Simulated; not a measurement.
Planning a run of the program on S on the O site in HfO2 (24-atom cell). The input:

```yaml
crystal:
  lattice:
    - [4.2593369402, 0.0, 5.2138671406]
    - [5.118, 5.1857, 0.0]
    - [-5.118, 5.1857, 0.0]
  atoms:
    - { symbol: Hf, position: [0.2109982672, 0.0560756888, 0.9858248436] }
    - { symbol: Hf, position: [0.1861295109, 0.5794844072, 0.500046759] }
    - { symbol: Hf, position: [0.2765194423, 0.5026787155, 0.0421333568] }
    - { symbol: Hf, position: [0.3001523295, 0.9843589693, 0.5555509429] }
    - { symbol: Hf, position: [0.8095333507, 0.4328897591, 0.5221782905] }
    - { symbol: Hf, position: [0.7855630131, 0.9510742783, 0.0023394193] }
    - { symbol: Hf, position: [0.7222988194, -0.0076967204, 0.4382904795] }
    - { symbol: Hf, position: [0.7105880413, 0.5168676773, 0.9474786229] }
    - { symbol: S, position: [0.473471511, 0.3457902276, 0.41569332] }
    - { symbol: O, position: [0.4789634676, 0.8677872478, 0.8928907068] }
    - { symbol: O, position: [0.0241842572, 0.3932457546, 0.8634027127] }
    - { symbol: O, position: [0.017288312, 0.8966269747, 0.3581395064] }
    - { symbol: O, position: [0.5227953857, 0.1336488404, 0.1028141402] }
    - { symbol: O, position: [0.5219062583, 0.6429823453, 0.6132638095] }
    - { symbol: O, position: [0.9931351556, 0.0916293853, 0.6367907794] }
    - { symbol: O, position: [0.9664204357, 0.6180161354, 0.1253095807] }
    - { symbol: O, position: [0.3530749797, 0.013549838, 0.302740918] }
    - { symbol: O, position: [0.342012436, 0.540119899, 0.8069137329] }
    - { symbol: O, position: [0.1489707073, 0.8108479859, 0.0217028486] }
    - { symbol: O, position: [0.1577353453, 0.3042869344, 0.5345135878] }
    - { symbol: O, position: [0.6522652216, 0.4749142962, 0.1959475567] }
    - { symbol: O, position: [0.6623421957, 0.9615795162, 0.6929905545] }
    - { symbol: O, position: [0.8395883911, 0.6884868099, 0.4750170167] }
    - { symbol: O, position: [0.8440631656, 0.2007550341, 0.9680265145] }
kpoints:
  mp_grid: { grid: [3, 3, 3] }
hamiltonian:
  xc: lda
  pseudopotentials: { kind: paw, paw: { folder: soft_1 }, xc_functional: pbe }
scf:
  occupations: { method: fermi_dirac, width: 0.01 }
  n_extra_bands: 12
output:
  eigenvalues: true
  forces: true
  stress: true
magnetization:
  spin_polarized: true
  initial_magnetization: 2.0
  spin_locking: { lock_magnetization: hard }
```

```sh
dft run input.yaml --threads 3 --pin off --max-ram 92160MiB --backend cuda --events-out ev --progress --plain --runs-dir out --devices 1 --max-vram 13GiB
```

Question: How long will it take on 1 × NVIDIA H100 80GB HBM3 (shared by 6 runs) with 3 threads of AMD EPYC 7R13 (Zen 3), shared host, and how much memory?

It took 20 s; on shared hardware allow 10 s to 41 s. Peak host memory was 1.1 GiB. The sizes that set the cost: 5411 plane waves a state, 14 irreducible k points and 18 SCF cycles.

[Paths, hosts, dates, memory and timing lines, banners, echoed tables and standing remarks are left out of the program output.]

[Logs are printed without paths, hosts, clocks, repeated set-up lines and the standing remarks that a program may print on its own settings, such as how far it seeks lower states.]

[Runs of the session that timed out or met a known fault of the program may be left out.]

[Cells called generated may have been cut or substituted from an entry of the Crystallography Open Database or the Materials Project.]

[Hosts, paths, dates, database ids (printed as entryN), source tags and the programs' standing remarks are cut or masked in the printed files.]
